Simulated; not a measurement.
**Charge state −3 of V_Si-H in SiO2 (P3_121)**

One charge state (−3) of a complex in SiO2 (P3_121), run in a cell of 72 host atoms with 1 Si taken out and 1 H put in.

Main program and level: unnamed code; plane-wave PAW DFT, r2SCAN and HSE06; relaxation and single points of a defect supercell at fixed charge in a uniform background.

**1. The starting structure**

The cell holds 72 atoms: 23 Si, 48 O and 1 H. Cell: a = 9.842 Å, b = 9.842 Å, c = 10.833 Å, α = 90.0°, β = 90.0°, γ = 120.0°. It derives from SiO2 (space group P3_121). Nearest the centre at fractional (0.266, 0.266, 0.500): H72 at 0.61 Å, O9 at 1.61 Å, O13 at 1.61 Å, O4 at 1.62 Å, O15 at 1.62 Å, Si11 at 3.06 Å, Si2 at 3.06 Å, Si29 at 3.06 Å. The cell carries charge −3.

Structure file:

```xyz
72
Lattice="9.8422 0.0000 0.0000 -4.9211 8.5236 0.0000 0.0000 0.0000 10.8331" Properties=species:S:1:pos:R:3 pbc="T T T"
Si    1.3066    2.2631    0.0000
Si   -1.1539    1.9987    3.6110
Si    2.3079    0.0000    1.8055
O     0.3072    1.7610    4.2497
O     0.7818    3.6474    0.6387
O    -1.0891    3.1152    2.4442
O     1.3715    1.1466    1.1668
O     3.2424    0.6144    2.9723
O     2.7678    2.5008    4.7778
Si   -1.1539    1.9987    9.0276
Si    2.3079    0.0000    7.2220
O     0.3072    1.7610    9.6663
O     0.7818    3.6474    6.0552
O    -1.0891    3.1152    7.8608
O     1.3715    1.1466    6.5833
O     3.2424    0.6144    8.3889
O     2.7678    2.5008   10.1944
Si   -1.1539    6.5249    0.0000
Si   -3.6145    6.2605    3.6110
Si   -0.1527    4.2618    1.8055
O    -2.1533    6.0228    4.2497
O    -1.6787    7.9092    0.6387
O    -3.5496    7.3770    2.4442
O    -1.0891    5.4084    1.1668
O     0.7818    4.8762    2.9723
O     0.3072    6.7626    4.7778
Si   -1.1539    6.5249    5.4165
Si   -3.6145    6.2605    9.0276
Si   -0.1527    4.2618    7.2220
O    -2.1533    6.0228    9.6663
O    -1.6787    7.9092    6.0552
O    -3.5496    7.3770    7.8608
O    -1.0891    5.4084    6.5833
O     0.7818    4.8762    8.3889
O     0.3072    6.7626   10.1944
Si    6.2277    2.2631    0.0000
Si    3.7672    1.9987    3.6110
Si    7.2290    0.0000    1.8055
O     5.2283    1.7610    4.2497
O     5.7029    3.6474    0.6387
O     3.8320    3.1152    2.4442
O     6.2926    1.1466    1.1668
O     8.1635    0.6144    2.9723
O     7.6889    2.5008    4.7778
Si    6.2277    2.2631    5.4165
Si    3.7672    1.9987    9.0276
Si    7.2290    0.0000    7.2220
O     5.2283    1.7610    9.6663
O     5.7029    3.6474    6.0552
O     3.8320    3.1152    7.8608
O     6.2926    1.1466    6.5833
O     8.1635    0.6144    8.3889
O     7.6889    2.5008   10.1944
Si    3.7672    6.5249    0.0000
Si    1.3066    6.2605    3.6110
Si    4.7684    4.2618    1.8055
O     2.7678    6.0228    4.2497
O     3.2424    7.9092    0.6387
O     1.3715    7.3770    2.4442
O     3.8320    5.4084    1.1668
O     5.7029    4.8762    2.9723
O     5.2283    6.7626    4.7778
Si    3.7672    6.5249    5.4165
Si    1.3066    6.2605    9.0276
Si    4.7684    4.2618    7.2220
O     2.7678    6.0228    9.6663
O     3.2424    7.9092    6.0552
O     1.3715    7.3770    7.8608
O     3.8320    5.4084    6.5833
O     5.7029    4.8762    8.3889
O     5.2283    6.7626   10.1944
H     1.8617    2.3532    5.1734
```

Known beforehand: the electronic dielectric constant, (2.49, 2.49, 2.52), and the static one, (4.64, 4.64, 4.86), computed on the host (DFPT, PBEsol, on the r2SCAN cell), and a cell off the functional's own equilibrium shifts the ionic part.

The cell's shortest repeat is 9.8 Å.

**2. Relaxation, r2SCAN**

Each atom starts 0.05 Å or so off its site in a random direction. Forces are taken at one point at (¼, ¼, ¼). The cell holds 3 electrons more than the neutral one, with a uniform background that keeps it neutral on the whole.

qm3.relax/input.yaml

```yaml
crystal:
  lattice:
    - [4.92110207, 0.0, 0.0]
    - [-2.46055103, 4.2617994, 0.0]
    - [0.0, 0.0, 5.41653476]
  atoms:
    - { symbol: Si, position: [0.531029, 0.531029, 0.0] }
    - { symbol: Si, position: [0.0, 0.468971, 0.666667] }
    - { symbol: Si, position: [0.468971, 0.0, 0.333333] }
    - { symbol: O, position: [0.269038, 0.413213, 0.784584] }
    - { symbol: O, position: [0.586787, 0.855825, 0.117918] }
    - { symbol: O, position: [0.144175, 0.730962, 0.451251] }
    - { symbol: O, position: [0.413213, 0.269038, 0.215416] }
    - { symbol: O, position: [0.730962, 0.144175, 0.548749] }
    - { symbol: O, position: [0.855825, 0.586787, 0.882082] }
  supercell: [2, 2, 2]
  defects:
    - { vacancy: 9 }
    - { interstitial: { symbol: H, position: [0.327192, 0.276084, 0.477557] } }
total_charge: -3
basis:
  ecutwfc: 500
  xc_grid: 2
hamiltonian:
  xc: r2scan
  pseudopotentials: { kind: paw, paw: { folder: soft_1 } }
kpoints:
  mp_grid: { grid: [1, 1, 1], shift: [0.25, 0.25, 0.25] }
scf:
  occupations: { method: fixed }
  max_iter: 80
output:
  forces: true
  charged_corrections:
    epsilon: [2.49, 2.49, 2.52]
    static_epsilon: [4.64, 4.64, 4.86]
    defect_position: [0.265514, 0.265514, 0.5]
relax:
  f_tol: 0.02
  max_steps: 60
  random_displacement: { amplitude: 0.05, seed: 6445 }
checkpoint:
  write: "../qm3.relax.run"
  compress: false
  write_wavefunctions: true
  write_every: 100000
```

Run with:

```bash
$ dft run input.yaml --threads 4 --pin off --max-ram 14131MiB --backend cpu --events-out ev --progress --plain --runs-dir out
```

Numbers of over 12 decimals in the logs are rounded to 6 here.

What it wrote:

```text
[... repeated set-up lines and file paths are left out, and long positions are rounded to six places ...]
Engine: dft, aarch64-unknown-linux-gnu
Pseudopotentials: kind: paw
Pseudopotential: Si, paw, valence charge 4, recommended cutoff 500 eV (meta_gga), soft_1/Si.paw
Pseudopotential: O, paw, valence charge 6, recommended cutoff 500 eV (meta_gga), soft_1/O.paw
Pseudopotential: H, paw, valence charge 1, recommended cutoff 500 eV (meta_gga), soft_1/H.paw
Functional definition: r2SCAN
  parameter k0 = 0.174
  parameter k1 = 0.065
  parameter a1 = 4.9479
  exchange = r2scan_x(k0 = k0, k1 = k1, a1 = a1)
  correlation = r2scan_c
Crystal: 72 atoms, lattice volume = 908.797 Å³
Basis set: ecut = 500 eV, 23025 PW (Γ), exchange–correlation on 144×144×160 points (8 copies of the dense FFT grid, shifted against one another)
Bands: 264, of which v1, the nominal top of the filled ones, is band 192 counted from 1 (191 counted from 0)
Symmetry: 1 space group operations
k-points: 1
Non-local potential: Si, projectors of the file, l = 0: 2, l = 1: 2, l = 2: 1
Non-local potential: O, projectors of the file, l = 0: 2, l = 1: 2, l = 2: 1
Non-local potential: H, projectors of the file, l = 0: 2, l = 1: 1
PAW form: soft (Blöchl's): semilocal exchange-correlation on the pseudo side does not see the compensation charge
PAW frozen core: Si, regenerated for the run's functional (the file was generated under x = pbe(κ = 0.804, μ = 0.219515), c = pbe(β = 0.066725))
PAW frozen core: O, regenerated for the run's functional (the file was generated under x = pbe(κ = 0.804, μ = 0.219515), c = pbe(β = 0.066725))
PAW one-centre angular grid: Si, 302 points (default); XC on 160 Gauss nodes
PAW one-centre angular grid: O, 302 points (default); XC on 160 Gauss nodes
PAW one-centre angular grid: H, 302 points (default); XC on 160 Gauss nodes
Initial density: superposition of atomic densities (chi_scale 0.1, normalization cell, long waves kept (reshape's long-wave potential 0.25 eV rms))
Initial wavefunctions: pseudopotential atomic-orbital guess
Functional: x = r2scan, c = r2scan; τ floored in thin density (d = 2e-4 eV/Å³)
SCF iter   1: F=—  HF=-42091.622919 eV  |F-HF|=—  |Δ(HF+E_count)|=         —  Δρ=1.18e-1  dr2=1.23e2  dr2_τ=1.51e1  ethr=3.10e-3  ⟨swp⟩=5.0  Hψ=860  notcnv=0  defer=69
preconditioner: auto → Resta (q_TF=auto, 2.363 Å⁻¹)  ε∞=2.6  [insulator: Δε(μ)=6.061 eV  Ē_g=19.023 eV  n_scr=212 (ndim 8)  ℏωp=24.1 eV  f_vac=0.007  ε∞_Penn≈2.6]
SCF iter   2: F=—  HF=-42066.225128 eV  |F-HF|=—  |Δ(HF+E_count)|=    2.54e1  Δρ=4.39e-2  dr2=9.62e0  dr2_τ=2.53e0  ethr=3.10e-3  ⟨swp⟩=3.0  Hψ=616  notcnv=0  defer=68
SCF iter   3: F=—  HF=-42068.509929 eV  |F-HF|=—  |Δ(HF+E_count)|=    2.28e0  Δρ=2.07e-2  dr2=2.54e0  dr2_τ=1.65e-1  ethr=2.51e-3  ⟨swp⟩=2.0  Hψ=285  notcnv=0  defer=69
SCF iter   4: F=—  HF=-42068.925902 eV  |F-HF|=—  |Δ(HF+E_count)|=   4.16e-1  Δρ=6.88e-3  dr2=3.65e-1  dr2_τ=4.14e-2  ethr=6.61e-4  ⟨swp⟩=3.0  Hψ=570  notcnv=0  defer=70
SCF iter   5: F=—  HF=-42068.870362 eV  |F-HF|=—  |Δ(HF+E_count)|=   5.55e-2  Δρ=1.67e-3  dr2=1.87e-2  dr2_τ=2.13e-3  ethr=9.50e-5  ⟨swp⟩=3.0  Hψ=424  notcnv=0  defer=70
SCF iter   6: F=—  HF=-42068.880799 eV  |F-HF|=—  |Δ(HF+E_count)|=   1.04e-2  Δρ=5.58e-4  dr2=2.31e-3  dr2_τ=2.86e-4  ethr=4.87e-6  ⟨swp⟩=3.0  Hψ=347  notcnv=0  defer=70
SCF iter   7: F=—  HF=-42068.881655 eV  |F-HF|=—  |Δ(HF+E_count)|=   8.55e-4  Δρ=1.89e-4  dr2=2.74e-4  dr2_τ=3.64e-5  ethr=6.02e-7  ⟨swp⟩=3.0  Hψ=355  notcnv=0  defer=70
SCF iter   8: F=—  HF=-42068.881718 eV  |F-HF|=—  |Δ(HF+E_count)|=   6.31e-5  Δρ=6.65e-5  dr2=3.33e-5  dr2_τ=4.25e-6  ethr=7.13e-8  ⟨swp⟩=3.0  Hψ=344  notcnv=0  defer=70
SCF iter   9: F=-42068.881731 eV  HF=-42068.881733 eV  |F-HF|=2.25e-6  |Δ(HF+E_count)|=   1.49e-5  Δρ=3.10e-5  dr2=7.00e-6  dr2_τ=9.32e-7  ethr=2.60e-9  ⟨swp⟩=6.0  Hψ=855  notcnv=0
SCF 1 converged in 9 iterations: F = -42068.881731 eV  dr2 = 7.00e-6
  greatest PAW one-centre occupation: 0.878 electrons in one spin orbital (limit 2), on the O atom at site 14 (counted from 0), in its partial waves of l = 0
relax step   1: F+E_penalty+E_count = -42068.88173058 eV  Δ(F+E_penalty+E_count) = +0.000e0 eV  max|allowed force component| = 6.103e0 eV/Å  Δτ_max = 0.0000 Å  (9 SCF iters, dr2 threshold 1.00e-5 eV, accepted)
[... the SCF cycles and remarks between the steps are left out from here to the last step ...]
relax step   2: F+E_penalty+E_count = -42071.97423352 eV  Δ(F+E_penalty+E_count) = -3.093e0 eV  max|allowed force component| = 3.940e0 eV/Å  Δτ_max = 0.1932 Å  (6 SCF iters, dr2 threshold 1.00e-4 eV, accepted)
relax step   3: F+E_penalty+E_count = -42074.16024880 eV  Δ(F+E_penalty+E_count) = -2.186e0 eV  max|allowed force component| = 6.961e-1 eV/Å  Δτ_max = 0.1988 Å  (6 SCF iters, dr2 threshold 1.00e-4 eV, accepted)
relax step   4: F+E_penalty+E_count = -42074.35171174 eV  Δ(F+E_penalty+E_count) = -1.915e-1 eV  max|allowed force component| = 4.691e-1 eV/Å  Δτ_max = 0.1064 Å  (6 SCF iters, dr2 threshold 3.03e-5 eV, accepted)
relax step   5: F+E_penalty+E_count = -42074.49443938 eV  Δ(F+E_penalty+E_count) = -1.427e-1 eV  max|allowed force component| = 2.174e-1 eV/Å  Δτ_max = 0.1115 Å  (7 SCF iters, dr2 threshold 1.38e-5 eV, accepted)
relax step   6: F+E_penalty+E_count = -42074.53305663 eV  Δ(F+E_penalty+E_count) = -3.862e-2 eV  max|allowed force component| = 1.717e-1 eV/Å  Δτ_max = 0.0685 Å  (6 SCF iters, dr2 threshold 1.01e-5 eV, accepted)
relax step   7: F+E_penalty+E_count = -42074.56645115 eV  Δ(F+E_penalty+E_count) = -3.339e-2 eV  max|allowed force component| = 1.615e-1 eV/Å  Δτ_max = 0.0695 Å  (7 SCF iters, dr2 threshold 6.33e-6 eV, accepted)
relax step   8: F+E_penalty+E_count = -42074.53862257 eV  Δ(F+E_penalty+E_count) = +2.783e-2 eV  max|allowed force component| = 3.717e-1 eV/Å  Δτ_max = 0.1919 Å  (7 SCF iters, dr2 threshold 1.63e-5 eV, rejected (line search))
relax step   9: F+E_penalty+E_count = -42074.59610782 eV  Δ(F+E_penalty+E_count) = -2.966e-2 eV  max|allowed force component| = 8.119e-2 eV/Å  Δτ_max = 0.0933 Å  (9 SCF iters, accepted)
relax step  10: F+E_penalty+E_count = -42074.60106817 eV  Δ(F+E_penalty+E_count) = -4.960e-3 eV  max|allowed force component| = 8.197e-2 eV/Å  Δτ_max = 0.0290 Å  (7 SCF iters, dr2 threshold 1.67e-6 eV, accepted)
relax step  11: F+E_penalty+E_count = -42074.60428942 eV  Δ(F+E_penalty+E_count) = -3.221e-3 eV  max|allowed force component| = 4.552e-2 eV/Å  Δτ_max = 0.0338 Å  (7 SCF iters, dr2 threshold 1.70e-6 eV, accepted)
relax step  12: F+E_penalty+E_count = -42074.60709650 eV  Δ(F+E_penalty+E_count) = -2.807e-3 eV  max|allowed force component| = 6.029e-2 eV/Å  Δτ_max = 0.0713 Å  (7 SCF iters, dr2 threshold 6.39e-7 eV, accepted)
relax step  13: F+E_penalty+E_count = -42074.60609157 eV  Δ(F+E_penalty+E_count) = +1.005e-3 eV  max|allowed force component| = 5.073e-1 eV/Å  Δτ_max = 0.1148 Å  (7 SCF iters, dr2 threshold 1.12e-6 eV, rejected (line search))
relax step  14: F+E_penalty+E_count = -42074.60957871 eV  Δ(F+E_penalty+E_count) = -2.482e-3 eV  max|allowed force component| = 2.572e-1 eV/Å  Δτ_max = 0.0569 Å  (8 SCF iters, accepted)
relax step  15: F+E_penalty+E_count = -42074.61145055 eV  Δ(F+E_penalty+E_count) = -1.872e-3 eV  max|allowed force component| = 9.082e-2 eV/Å  Δτ_max = 0.0944 Å  (6 SCF iters, dr2 threshold 6.62e-5 eV, accepted)
relax step  16: F+E_penalty+E_count = -42074.61307068 eV  Δ(F+E_penalty+E_count) = -1.620e-3 eV  max|allowed force component| = 1.607e-2 eV/Å  Δτ_max = 0.0168 Å  (6 SCF iters, dr2 threshold 1.03e-6 eV, accepted)
iter 1 solved again at ethr=1.94e-10 eV; its pass at ethr=3.10e-3 eV (dr2=7.44e-7 eV) is discarded
SCF iter   1: F=—  HF=-42074.613071 eV  |F-HF|=—  |Δ(HF+E_count)|=         —  Δρ=1.12e-5  dr2=7.44e-7  dr2_τ=9.34e-8  ethr=1.94e-10  ⟨swp⟩=1.0  Hψ=601  notcnv=0  defer=68
SCF iter   2: F=—  HF=-42074.613071 eV  |F-HF|=—  |Δ(HF+E_count)|=   2.81e-8  Δρ=4.82e-6  dr2=1.43e-7  dr2_τ=7.32e-9  ethr=1.94e-10  ⟨swp⟩=2.0  Hψ=344  notcnv=0  defer=68
SCF iter   3: F=-42074.613071 eV  HF=-42074.613071 eV  |F-HF|=1.11e-8  |Δ(HF+E_count)|=   4.38e-8  Δρ=1.68e-6  dr2=1.88e-8  dr2_τ=3.59e-9  ethr=2.60e-11  ⟨swp⟩=5.0  Hψ=808  notcnv=0
SCF 17 converged in 3 iterations: F = -42074.613071 eV  dr2 = 1.88e-8
relax step  17: F+E_penalty+E_count = -42074.61307090 eV  Δ(F+E_penalty+E_count) = -2.113e-7 eV  max|allowed force component| = 1.618e-2 eV/Å  Δτ_max = 0.0000 Å  (3 SCF iters, accepted)
NSCF: frozen V_eff on 1 k-points
the band table was solved once a step of the walk had ended and its energy, with any forces and stress, was formed, with the checks that follow a solve (1400 applications of the Hamiltonian). They found nothing against the state; [...]
iter 1 solved again at ethr=4.92e-12 eV; its pass at ethr=3.10e-3 eV (dr2=1.89e-8 eV) is discarded
SCF iter   1: F=—  HF=-42074.613071 eV  |F-HF|=—  |Δ(HF+E_count)|=         —  Δρ=1.68e-6  dr2=1.88e-8  dr2_τ=3.59e-9  ethr=4.92e-12  ⟨swp⟩=1.0  Hψ=734  notcnv=0
SCF iter   2: F=-42074.613071 eV  HF=-42074.613071 eV  |F-HF|=2.91e-11  |Δ(HF+E_count)|=   2.59e-9  Δρ=4.84e-7  dr2=2.18e-9  dr2_τ=5.17e-10  ethr=4.89e-12  ⟨swp⟩=4.0  Hψ=755  notcnv=0
SCF 18 converged in 2 iterations: F = -42074.613071 eV  dr2 = 2.18e-9
NSCF: frozen V_eff on 1 k-points
the band table was solved once a step of the walk had ended and its energy, with any forces and stress, was formed, with the checks that follow a solve (917 applications of the Hamiltonian). They found nothing against the state; [...]
SCF converged after 2 iterations
Free energy (F): -42074.613071 eV
Harris-Foulkes:  -42074.613071 eV  (|F-HF|=2.91e-11)
Internal energy: -42074.613071 eV  (E = F + TS)
E sigma→0 (E₀):  -42074.613071 eV
Fermi energy:    4.316356 eV
--- Per-component energies (eV) ---
  E_band       = -1967.611608
  E_kinetic    = 9393.574752
  E_local      = -23465.662853  (includes V_loc(G=0)·N_el)
  E_nonlocal   = 2978.339246
  E_hartree    = 8611.159862
  E_xc         = -4700.485297
  E_vxc        = -6217.294483  (∫ρ·V_xc dr)
  E_paw        = -19886.498782  (= ΣΔE_a)
  E_vpaw       = -2268.728586  (= ΣTr[D̂ρ^β])
  E_aug_tail   = 0.013502  (compensation charges beyond the density's cutoff)
  E_vtau       = 389.827735  (kinetic-family band-sum trace: ∫τ·v_τ [+ j·A + Jᵃ·Aᵃ] dr)
  E_ewald      = -15001.762366
  E_core_change = -3.291135  (= ΣΔE_core)
  E_smearing   = -0.000000  (= −TS)
  E_closure    = 0.000000  (closes the sum)
  E_deformation_potential = -34.823560  (in the stress; not in F)
  Σ components = -42074.613071   (vs F -42074.613071, Δ=0.00e0)
--- Forces (eV/Å), atoms counted from 1 ---
  atom   1  Si     0.00602316    -0.00800247     0.00254556
  atom   2  Si     0.00600251    -0.00148970     0.00317799
  [... 1 atom left out ...]
  atom   4  O      0.00158697    -0.00044945    -0.00040947
  [... 4 atoms left out ...]
  atom   9  O     -0.01245844     0.00180067     0.00865393
  [... 1 atom left out ...]
  atom  11  Si     0.00014771     0.00771437    -0.01527328
  [... 1 atom left out ...]
  atom  13  O     -0.00362450    -0.00016543     0.00163275
  [... 1 atom left out ...]
  atom  15  O      0.00052934     0.00065944     0.00293690
  [... 13 atoms left out ...]
  atom  29  Si     0.01269627    -0.01465433     0.00007819
  [... 7 atoms left out ...]
  atom  37  Si    -0.01405364    -0.00592112    -0.00812373
  [... 6 atoms left out ...]
  atom  44  O     -0.00083660     0.00086069    -0.00322019
  [... 27 atoms left out ...]
  atom  72  H      0.01622498     0.00307439    -0.00591690
  max |Σ_I F_I| component: 1.32e-3 eV/Å
--- Charged-cell corrections in eV (Makov–Payne, q = -3.000 e, ε = [4.640, 4.640, 4.860]) ---
  F (periodic)     = -42074.613071  (uncorrected; the corrections below are reported, never added to it)
  E_corr1          = +4.031771  (monopole, q²α_M/2ε̄L, of the cell on which ε is isotropic)
  F Makov-Payne    = -42070.581300  (F + E_corr1; no measured alignment; for a localised charge, not one spread in a band: unchecked)
  no potential alignment in this run, which stands beside a crystal: run the host's input off dft write-host-input, and read the two finished runs by dft place-levels (neither reads a slab, a wire or a sheet, whose cell leaves a vacuum)
--- Band table (eV) ---
  k-point 0: bands = ["-18.7316", "-18.5443", "-18.4854", "-18.4497", [... 256 left out ...] "14.6641", "14.7497", "14.8222", "14.8647"]
--- Relaxed structure (17 steps of the walk, 15 accepted, 0 SCFs on fresh bases) ---
  F+E_penalty+E_count = -42074.61307090 eV   max|allowed force component| = 1.618e-2 eV/Å
  atoms:
    - { symbol: Si, position: [0.266462, 0.266334, -0.001765] }
    - { symbol: Si, position: [0.014979, 0.222250, 0.328806] }
    [... 1 atom left out ...]
    - { symbol: O, position: [0.151715, 0.191476, 0.348851] }
    [... 4 atoms left out ...]
    - { symbol: O, position: [0.466366, 0.318209, 0.459090] }
    [... 1 atom left out ...]
    - { symbol: Si, position: [0.221327, 0.011322, 0.669198] }
    [... 1 atom left out ...]
    - { symbol: O, position: [0.328023, 0.475935, 0.538140] }
    [... 1 atom left out ...]
    - { symbol: O, position: [0.188040, 0.145858, 0.648113] }
    [... 13 atoms left out ...]
    - { symbol: Si, position: [0.249748, 0.506988, 0.649647] }
    [... 7 atoms left out ...]
    - { symbol: Si, position: [0.503182, 0.244334, 0.343648] }
    [... 6 atoms left out ...]
    - { symbol: O, position: [0.937840, 0.280845, 0.439665] }
    [... 27 atoms left out ...]
    - { symbol: H, position: [0.386155, 0.349234, 0.479998] }
```

It took 4.7 min on 4 threads of Arm Neoverse V2, shared host; peak memory 2.1 GiB.

Step by step:

```
step  energy less that of the first step (eV)  largest force component (eV/Å)
   1                                   0.0000                          6.1031
   2                                  -3.0925                          3.9397
   3                                  -5.2785                          0.6961
   4                                  -5.4700                          0.4691
   5                                  -5.6127                          0.2174
   6                                  -5.6513                          0.1717
   7                                  -5.6847                          0.1615
   8                                  -5.6569                          0.3717
   9                                  -5.7144                          0.0812
  10                                  -5.7193                          0.0820
  11                                  -5.7226                          0.0455
  12                                  -5.7254                          0.0603
  13                                  -5.7244                          0.5073
  14                                  -5.7278                          0.2572
  15                                  -5.7297                          0.0908
  16                                  -5.7313                          0.0161
  17                                  -5.7313                          0.0162
```

Relaxation steps 8, 13 were tried and not accepted.

The atoms that moved most (Å, from the sites as typed, ahead of the random displacement, the mean shift of all atoms taken out):

```
atom      dx      dy      dz  length
 H72   0.214   0.625   0.033   0.661
  O4   0.238  -0.128  -0.464   0.537
 O15  -0.245   0.098   0.444   0.516
 O13   0.098   0.411  -0.219   0.476
  O9   0.250   0.213   0.202   0.386
 Si2   0.202  -0.103  -0.043   0.230
Si29   0.110   0.061  -0.178   0.218
Si11  -0.191   0.098   0.034   0.217
```

The largest force component ends at 0.0162 eV/Å, within the tolerance of 0.02 eV/Å. The energy fell by 5.73 eV, counted from the randomly displaced start.

Neighbours of the ideal centre at the end:

```
atom  distance (Å)
 H72         1.076
  O9         1.830
 O13         1.888
 O15         1.909
  O4         1.911
 Si2         2.941
Si29         2.944
Si11         2.953
Si37         2.979
```

Neighbours of the added atoms: H72: O9 1.00, O13 1.73, Si37 2.40 Å.

(Continued in part 2 of 2.)

[Logs are printed without paths, hosts, clocks, repeated set-up lines and the standing remarks that a program may print on its own settings, such as how far it seeks lower states.]

[Hosts, paths, dates, database ids (printed as entryN), source tags and the programs' standing remarks are cut or masked in the printed files.]

[A defect's name tells the site on which it was built; relaxed atoms can leave that site.]

[For some hosts the program warned that the k-mesh of the response run may be too coarse for force constants and the static dielectric constant; such warnings are not shown here.]
